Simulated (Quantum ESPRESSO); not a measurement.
# BaF2 (Frankdicksonite): phonons by level of theory, part 3 of 4

How much do the vibrations of BaF2 (Frankdicksonite) move from one level of theory to another?

Quantum ESPRESSO 7.5; DFT LDA, scalar-relativistic, plane waves, PseudoDojo norm-conserving pseudopotentials.

So far, mean static dielectric tensor (ions relaxed, fixed cell): step 6 (modes with the sum rule) 7.43.

### 9. Ground state, PBE, PseudoDojo NC

Level of this step: DFT PBE, scalar-relativistic, plane waves, PseudoDojo norm-conserving pseudopotentials (Quantum ESPRESSO).

The input, scf.in:

```
&CONTROL
  calculation = 'scf'
  prefix      = 'x'
  outdir      = './tmp'
  pseudo_dir  = './pseudo'
  tprnfor     = .true.
  tstress     = .true.
/
&SYSTEM
  ibrav       = 0
  nat         = 3
  ntyp        = 2
  ecutwfc     = 84.0
  occupations = 'fixed'
  nbnd        = 14
/
&ELECTRONS
  conv_thr         = 1.0d-12
  mixing_beta      = 0.7
  electron_maxstep = 100
/
ATOMIC_SPECIES
 Ba    137.3270  Ba.upf
 F      18.9984  F.upf
CELL_PARAMETERS angstrom
    -3.130014480    0.000000000    3.130014480
     0.000000000    3.130014480    3.130014480
    -3.130014480    3.130014480    0.000000000
ATOMIC_POSITIONS crystal
 Ba     0.000000000   0.000000000   0.000000000
 F      0.750000000   0.750000000   0.750000000
 F      0.250000000   0.250000000   0.250000000
K_POINTS automatic
 8 8 8 0 0 0
```

Launch:

```sh
$ OMP_NUM_THREADS=1 mpirun -n 4 pw.x -nk 4 -in scf.in > scf.out
```

The log of the run:

```text
[banners, grids, parts of the stress and lines that vanish by symmetry left out]
[banner, memory and clock lines left out]
Program PWSCF v.7.5

[...]
kinetic-energy cutoff     =      84.0000  Ry
     charge density cutoff     =     336.0000  Ry
     scf convergence threshold =      1.0E-12
[...]
Exchange-correlation= PBE
                           (   1   4   3   4   0   0   0)
[...]
48 Sym. Ops., with inversion, found
[...]
number of k points=    29
[...]
End of self-consistent calculation
[...]
highest occupied, lowest unoccupied level (ev):     2.9466    9.6321
!    total energy              =    -155.31555444 Ry
[...]
convergence has been achieved in  13 iterations
[...]
atom    1 type  1   force =    -0.00000000    0.00000000   -0.00000000
     atom    2 type  2   force =     0.00000000    0.00000000   -0.00000000
     atom    3 type  2   force =     0.00000000    0.00000000    0.00000000
     Total force =     0.000000     Total SCF correction =     0.000000
[...]
total   stress  (Ry/bohr**3)                   (kbar)     P=       -0.01
[...]
XML data file, charge density, pseudopotentials, collected wavefunctions
```

It took 12 s on 4 MPI ranks of Intel Xeon Platinum 8375C at 2.90GHz (Ice Lake), shared host.

Numbers from this step:

```
pressure          : -0.001 GPa
gap on the k-mesh : 6.685 eV
```

### 10. Linear response at Γ, PBE, PseudoDojo NC

It starts from a fresh copy of the ground state of step 9.

The input, ph.in:

```
phonons
&INPUTPH
  prefix = 'x'
  outdir = './tmp'
  fildyn = 'g.dyn'
  tr2_ph = 1.0d-18
  epsil  = .true.
/
0.000000000000 0.000000000000 0.000000000000
```

Launch:

```sh
$ OMP_NUM_THREADS=1 mpirun -n 4 ph.x -nk 4 -in ph.in > ph.out
```

The log of the run:

```text
[banners, grids, parts of the stress and lines that vanish by symmetry left out]
[banner, memory and clock lines left out]
Program PHONON v.7.5

[...]
Exchange-correlation= PBE
                           (   1   4   3   4   0   0   0)
[...]
kinetic-energy cut-off    =      84.0000  Ry
     charge density cut-off    =     336.0000  Ry
     convergence threshold     =      1.0E-18
[...]
Exchange-correlation= PBE
                           (   1   4   3   4   0   0   0)
[...]
q = (   0.0000000   0.0000000   0.0000000 )
     49 Sym.Ops. (with q -> -q+G )
     G cutoff =  595.5250  (  43143 G-vectors)     FFT grid: ( 50, 50, 50)
     number of k points=    29
[...]
Mode symmetry, O_h (m-3m)  point group:
[...]
Dielectric constant
[...]
End of electric fields calculation
          Dielectric constant in cartesian axis
          (       2.321560739      -0.000000000      -0.000000000 )
[...]
Effective charges Sum: Mean:       -0.00007
[...]
Effective charges (d Force / dE) in cartesian axis with asr applied:
           atom    1  Ba    Mean Z*:        2.56948
[...]
atom    2  F     Mean Z*:       -1.28474
[...]
atom    3  F     Mean Z*:       -1.28474
[...]
q = (    0.000000000   0.000000000   0.000000000 )
[...]
freq (    1) =      -0.009484 [THz] =      -0.316368 [cm-1]
     freq (    2) =      -0.009484 [THz] =      -0.316368 [cm-1]
     freq (    3) =      -0.009484 [THz] =      -0.316368 [cm-1]
     freq (    4) =       4.988495 [THz] =     166.398295 [cm-1]
     freq (    5) =       4.988495 [THz] =     166.398295 [cm-1]
     freq (    6) =       4.988495 [THz] =     166.398295 [cm-1]
     freq (    7) =       6.978639 [THz] =     232.782340 [cm-1]
     freq (    8) =       6.978639 [THz] =     232.782340 [cm-1]
     freq (    9) =       6.978639 [THz] =     232.782340 [cm-1]
[...]
Mode symmetry, O_h (m-3m)  point group:
     freq (   1-   3) =         -0.3  [cm-1]   --> T_1u G_15  G_4- I
     freq (   4-   6) =        166.4  [cm-1]   --> T_1u G_15  G_4- I
     freq (   7-   9) =        232.8  [cm-1]   --> T_2g G_25' G_5+ R
```

It took 4 min on 4 MPI ranks; 16 min of CPU time.

This step gave:

* miss of the charge sum rule: 8.00e-5 e
* largest acoustic frequency at the zone centre before the sum rule: -0.32 cm⁻¹
* highest optical zone-centre mode (no LO-TO term): 232.8 cm⁻¹
* lowest optical zone-centre mode: 166.4 cm⁻¹
* mean high-frequency dielectric constant: 2.322
* largest Born charge in size (third of the trace): 2.570 e

Born charge (rows field, columns displacement), before the sum rule (e), principal values of the symmetric part by kind of site:

```tsv
atom	atoms with these values	low	middle	high	mean
Ba1	1	2.57	2.57	2.57	2.57
F2	2	-1.28	-1.28	-1.28	-1.28
```

In full for Ba1:

```
2.57 0.00 0.00
0.00 2.57 0.00
0.00 0.00 2.57
```

The acoustic modes at Γ come out as far as 0.3 cm⁻¹ from zero, where they should vanish, a small numerical error; the Born charges miss their sum rule by 8.0e-5 e, which is good.

### 11. Zone-centre analysis, PBE, PseudoDojo NC

The input, dynmat.in:

```
&INPUT
  fildyn = 'g.dyn'
  asr    = 'simple'
  fileig = 'dynmat.eig'
  lperm  = .true.
/
```

Launch:

```sh
$ dynmat.x -in dynmat.in > dynmat.out
```

The log of the run:

```text
[banners, grids, parts of the stress and lines that vanish by symmetry left out]
[banner, memory and clock lines left out]
Program DYNMAT v.7.5

     Reading Dynamical Matrix from file g.dyn
     ...Force constants read
     ...epsilon and Z* read
     A direction for q was not specified:TO-LO splitting will be absent

     Polarizability (A^3 units)
     multiply by 0.694194 for Clausius-Mossotti correction
         6.449801   -0.000000   -0.000000
        -0.000000    6.449801    0.000000
[...]
IR activities are in (D/A)^2/amu units

# mode   [cm-1]    [THz]      IR
    1     -0.00   -0.0000    0.0000
    2      0.00    0.0000    0.0000
[...]
8    232.77    6.9783    0.0000
    9    232.77    6.9783    0.0000

Electronic dielectric permittivity tensor (relative, adimensional)
[...]
... with zone-center polar mode contributions
[...]
0.000000    8.750512    0.000000
         0.000000    0.000000    8.750512

[end of the log left out, with the tail of the file of modes that dynmat.x writes under the same name]
```

The job ended after 0.61 s (1 thread).

Read from the output:

```yaml
mean_static_dielectric_constant: 8.751
```

Unit eigenvectors of the mass-weighted matrix after the sum rule; no LO-TO term. The modes at Γ (shares of kinetic energy by element, %):

```tsv
mode	frequency (cm⁻¹)	symmetry	Ba %	F %
1	0.0	acoustic	78	22
2	0.0	acoustic	78	22
3	0.0	acoustic	78	22
4	166.4	T1u	22	78
5	166.4	T1u	22	78
6	166.4	T1u	22	78
7	232.8	T2g	0	100
8	232.8	T2g	0	100
9	232.8	T2g	0	100
```

Displacements in mode 5 (166.4 cm⁻¹), the largest set to 1:
```
Ba1 -0.28 -0.14  0.02
F2   1.00  0.50 -0.07
F3   1.00  0.50 -0.07
```

Displacements in mode 8 (232.8 cm⁻¹), the largest set to 1:
```
Ba1  0.00  0.00  0.00
F2   0.06  0.84  1.00
F3  -0.06 -0.84 -1.00
```

With PBE and PseudoDojo NC the highest optical mode lies at 233 cm⁻¹, -10.0 % from the first level, in a cell 10.2 % larger.

### 12. Check by a frozen phonon, PBE, PseudoDojo NC

The atoms are moved along one mode, by 0.015 Å at most in any Cartesian component, and the restoring forces give its frequency without the response code: a check of the response kernel of this functional.

The input, frozen.in:

```
&CONTROL
  calculation = 'scf'
  prefix      = 'x'
  outdir      = './tmp'
  pseudo_dir  = './pseudo'
  tprnfor     = .true.
/
&SYSTEM
  ibrav       = 0
  nat         = 3
  ntyp        = 2
  ecutwfc     = 84.0
  occupations = 'fixed'
  nbnd        = 14
/
&ELECTRONS
  conv_thr         = 1.0d-11
  mixing_beta      = 0.7
  electron_maxstep = 100
/
ATOMIC_SPECIES
 Ba    137.3270  Ba.upf
 F      18.9984  F.upf
CELL_PARAMETERS angstrom
    -3.130014480    0.000000000    3.130014480
     0.000000000    3.130014480    3.130014480
    -3.130014480    3.130014480    0.000000000
ATOMIC_POSITIONS crystal
 Ba     0.000000000   0.000000000   0.000000000
 F      0.747078989   0.752291870   0.748128701
 F      0.252921011   0.247708130   0.251871299
K_POINTS automatic
 8 8 8 0 0 0
```

Launch:

```sh
$ OMP_NUM_THREADS=1 mpirun -n 4 pw.x -nk 4 -in frozen.in > frozen.out
```

The log of the run:

```text
[banner, memory and clock lines left out]
Program PWSCF v.7.5

     Message from routine setup:
     using ibrav=0 with symmetry is DISCOURAGED, use correct ibrav instead

     G-vector sticks info

     bravais-lattice index     =            0
     lattice parameter (alat)  =       8.3649  a.u.
     unit-cell volume          =     413.8716 (a.u.)^3
     number of atoms/cell      =            3
     number of atomic types    =            2
     number of electrons       =        24.00
     number of Kohn-Sham states=           14
     kinetic-energy cutoff     =      84.0000  Ry
     charge density cutoff     =     336.0000  Ry
     scf convergence threshold =      1.0E-11
     mixing beta               =       0.7000
     number of iterations used =            8  plain     mixing
     Exchange-correlation= PBE
                           (   1   4   3   4   0   0   0)

     celldm(1)=   8.364890  celldm(2)=   0.000000  celldm(3)=   0.000000
     celldm(4)=   0.000000  celldm(5)=   0.000000  celldm(6)=   0.000000

     crystal axes: (cart. coord. in units of alat)
               a(1) = (  -0.707107   0.000000   0.707107 )
               a(2) = (   0.000000   0.707107   0.707107 )
               a(3) = (  -0.707107   0.707107   0.000000 )

     reciprocal axes: (cart. coord. in units 2 pi/alat)
               b(1) = ( -0.707107 -0.707107  0.707107 )
               b(2) = (  0.707107  0.707107  0.707107 )
               b(3) = ( -0.707107  0.707107 -0.707107 )

     PseudoPot. # 1 for Ba read from file:
     ./pseudo/Ba.upf
     Pseudo is Norm-conserving + core correction, Zval = 10.0
     Using radial grid of 1958 points,  6 beta functions with:
                l(1) =   0
                l(2) =   0
                l(3) =   1
                l(4) =   1
                l(5) =   2
                l(6) =   2

     PseudoPot. # 2 for F  read from file:
     ./pseudo/F.upf
     Pseudo is Norm-conserving + core correction, Zval =  7.0
     Using radial grid of  832 points,  5 beta functions with:
                l(1) =   0
                l(2) =   0
                l(3) =   1
                l(4) =   1
                l(5) =   2

     atomic species   valence    mass     pseudopotential
     Ba               10.00   137.32700     Ba( 1.00)
     F                 7.00    18.99840     F ( 1.00)

      2 Sym. Ops., with inversion, found

   Cartesian axes

     site n.     atom                  positions (alat units)
         1        Ba     tau(   1) = (   0.0000000   0.0000000   0.0000000  )
         2        F      tau(   2) = (  -1.0572715   1.0609576   1.0602153  )
         3        F      tau(   3) = (  -0.3569421   0.3532560   0.3539983  )

     number of k points=   260

     Number of k-points >= 100: set verbosity='high' to print them.

     Dense  grid:    43143 G-vectors     FFT dimensions: (  50,  50,  50)

     Initial potential from superposition of free atoms

     starting charge      23.9834, renormalised to      24.0000
     Starting wfcs are   13 randomized atomic wfcs +    1 random wfcs

     per-process dynamical memory:   109.9 Mb

     Self-consistent Calculation

     iteration #  1     ecut=    84.00 Ry     beta= 0.70
     Davidson diagonalization with overlap
     ethr =  1.00E-02,  avg # of iterations =  5.2

     total energy              =    -155.12122810 Ry
     estimated scf accuracy    <       0.42980764 Ry

     iteration #  2     ecut=    84.00 Ry     beta= 0.70
     Davidson diagonalization with overlap
     ethr =  1.79E-03,  avg # of iterations =  3.1

     total energy              =    -155.21773947 Ry
     estimated scf accuracy    <       0.46979967 Ry

     iteration #  3     ecut=    84.00 Ry     beta= 0.70
     Davidson diagonalization with overlap
     ethr =  1.79E-03,  avg # of iterations =  2.0

     total energy              =    -155.31475868 Ry
     estimated scf accuracy    <       0.00282133 Ry

     iteration #  4     ecut=    84.00 Ry     beta= 0.70
     Davidson diagonalization with overlap
     c_bands:  1 eigenvalues not converged
     ethr =  1.18E-05,  avg # of iterations =  8.4

     total energy              =    -155.31527447 Ry
     estimated scf accuracy    <       0.00135836 Ry

     iteration #  5     ecut=    84.00 Ry     beta= 0.70
     Davidson diagonalization with overlap
     ethr =  5.66E-06,  avg # of iterations =  2.4

     total energy              =    -155.31547523 Ry
     estimated scf accuracy    <       0.00001895 Ry

     iteration #  6     ecut=    84.00 Ry     beta= 0.70
     Davidson diagonalization with overlap
     c_bands:  1 eigenvalues not converged
     ethr =  7.90E-08,  avg # of iterations =  4.4

     total energy              =    -155.31548753 Ry
     estimated scf accuracy    <       0.00005708 Ry

     iteration #  7     ecut=    84.00 Ry     beta= 0.70
     Davidson diagonalization with overlap
     c_bands:  1 eigenvalues not converged
     ethr =  7.90E-08,  avg # of iterations =  2.1

     total energy              =    -155.31548877 Ry
     estimated scf accuracy    <       0.00000799 Ry

     iteration #  8     ecut=    84.00 Ry     beta= 0.70
     Davidson diagonalization with overlap
     ethr =  3.33E-08,  avg # of iterations =  2.0

     total energy              =    -155.31549016 Ry
     estimated scf accuracy    <       0.00000014 Ry

     iteration #  9     ecut=    84.00 Ry     beta= 0.70
     Davidson diagonalization with overlap
     ethr =  5.70E-10,  avg # of iterations =  3.2

     total energy              =    -155.31549022 Ry
     estimated scf accuracy    <          5.2E-10 Ry

     iteration # 10     ecut=    84.00 Ry     beta= 0.70
     Davidson diagonalization with overlap
     ethr =  2.17E-12,  avg # of iterations =  3.9

     total energy              =    -155.31549022 Ry
     estimated scf accuracy    <          2.0E-09 Ry

     iteration # 11     ecut=    84.00 Ry     beta= 0.70
     Davidson diagonalization with overlap
     ethr =  2.17E-12,  avg # of iterations =  3.0

     total energy              =    -155.31549022 Ry
     estimated scf accuracy    <          4.1E-11 Ry

     iteration # 12     ecut=    84.00 Ry     beta= 0.70
     Davidson diagonalization with overlap
     ethr =  1.71E-13,  avg # of iterations =  2.1

     End of self-consistent calculation

     Number of k-points >= 100: set verbosity='high' to print the bands.

     highest occupied, lowest unoccupied level (ev):     2.9486    9.6314

!    total energy              =    -155.31549022 Ry
     estimated scf accuracy    <          9.2E-12 Ry

     The total energy is the sum of the following terms:
     one-electron contribution =     -57.41053780 Ry
     hartree contribution      =      42.52321429 Ry
     xc contribution           =     -35.68322644 Ry
     ewald contribution        =    -104.74494027 Ry

     convergence has been achieved in  12 iterations

     Forces acting on atoms (cartesian axes, Ry/au):

     atom    1 type  1   force =     0.00000000    0.00000000    0.00000000
     atom    2 type  2   force =    -0.00221010   -0.00020286    0.00029597
     atom    3 type  2   force =     0.00221010    0.00020286   -0.00029597

     Total force =     0.003166     Total SCF correction =     0.000000

     XML data file, charge density, pseudopotentials, collected wavefunctions
```

Elapsed: 84 s, on 4 MPI ranks.

This step gave:

```
gap on the k-mesh              : 6.683 eV
frequency from the forces      : 232.9 cm⁻¹
frequency from linear response : 232.8 cm⁻¹
```

The forces give 232.9 cm⁻¹ against 232.8 cm⁻¹ from linear response after the sum rule.

### 13. A frozen mode, PBE, PseudoDojo NC

The atoms are moved along one mode, by 0.015 Å at most in any Cartesian component, and the restoring forces give its frequency without the response code: a check of the response kernel of this functional.

frozen.in: that of step 12 with these lines changed.

```diff
@@ -28,5 +28,5 @@
 ATOMIC_POSITIONS crystal
- Ba     0.000000000   0.000000000   0.000000000
- F      0.747078989   0.752291870   0.748128701
- F      0.252921011   0.247708130   0.251871299
+ Ba     0.000175656  -0.000516272  -0.000809571
+ F      0.749365237   0.751865951   0.752926359
+ F      0.249365237   0.251865951   0.252926359
 K_POINTS automatic
```

The log of the run:

```text
[banners, grids, parts of the stress and lines that vanish by symmetry left out]
[banner, memory and clock lines left out]
Program PWSCF v.7.5

[...]
kinetic-energy cutoff     =      84.0000  Ry
     charge density cutoff     =     336.0000  Ry
     scf convergence threshold =      1.0E-11
[...]
Exchange-correlation= PBE
                           (   1   4   3   4   0   0   0)
[...]
number of k points=   260
[...]
End of self-consistent calculation
[...]
highest occupied, lowest unoccupied level (ev):     2.9463    9.6318
!    total energy              =    -155.31550156 Ry
[...]
convergence has been achieved in  13 iterations
[...]
atom    1 type  1   force =    -0.00108073    0.00225788    0.00058077
     atom    2 type  2   force =     0.00056154   -0.00113907   -0.00032979
     atom    3 type  2   force =     0.00051919   -0.00111881   -0.00025098
     Total force =     0.003148     Total SCF correction =     0.000000

     XML data file, charge density, pseudopotentials, collected wavefunctions
```

It took 86 s on 4 MPI ranks; 5.7 min of CPU time.

Numbers from this step:

- gap on the k-mesh: 6.686 eV
- frequency from the forces: 166.4 cm⁻¹
- frequency from linear response: 166.4 cm⁻¹

The forces give 166.4 cm⁻¹ against 166.4 cm⁻¹ from linear response after the sum rule.

(Continued in part 4 of 4.)

[Host names and launcher messages were left out of these logs when they were recorded.]

[Logs are printed without paths, hosts, clocks, repeated set-up lines and the standing remarks that a program may print on its own settings, such as how far it seeks lower states.]

[Hosts, paths, dates, database ids (printed as entryN), source tags and the programs' standing remarks are cut or masked in the printed files.]
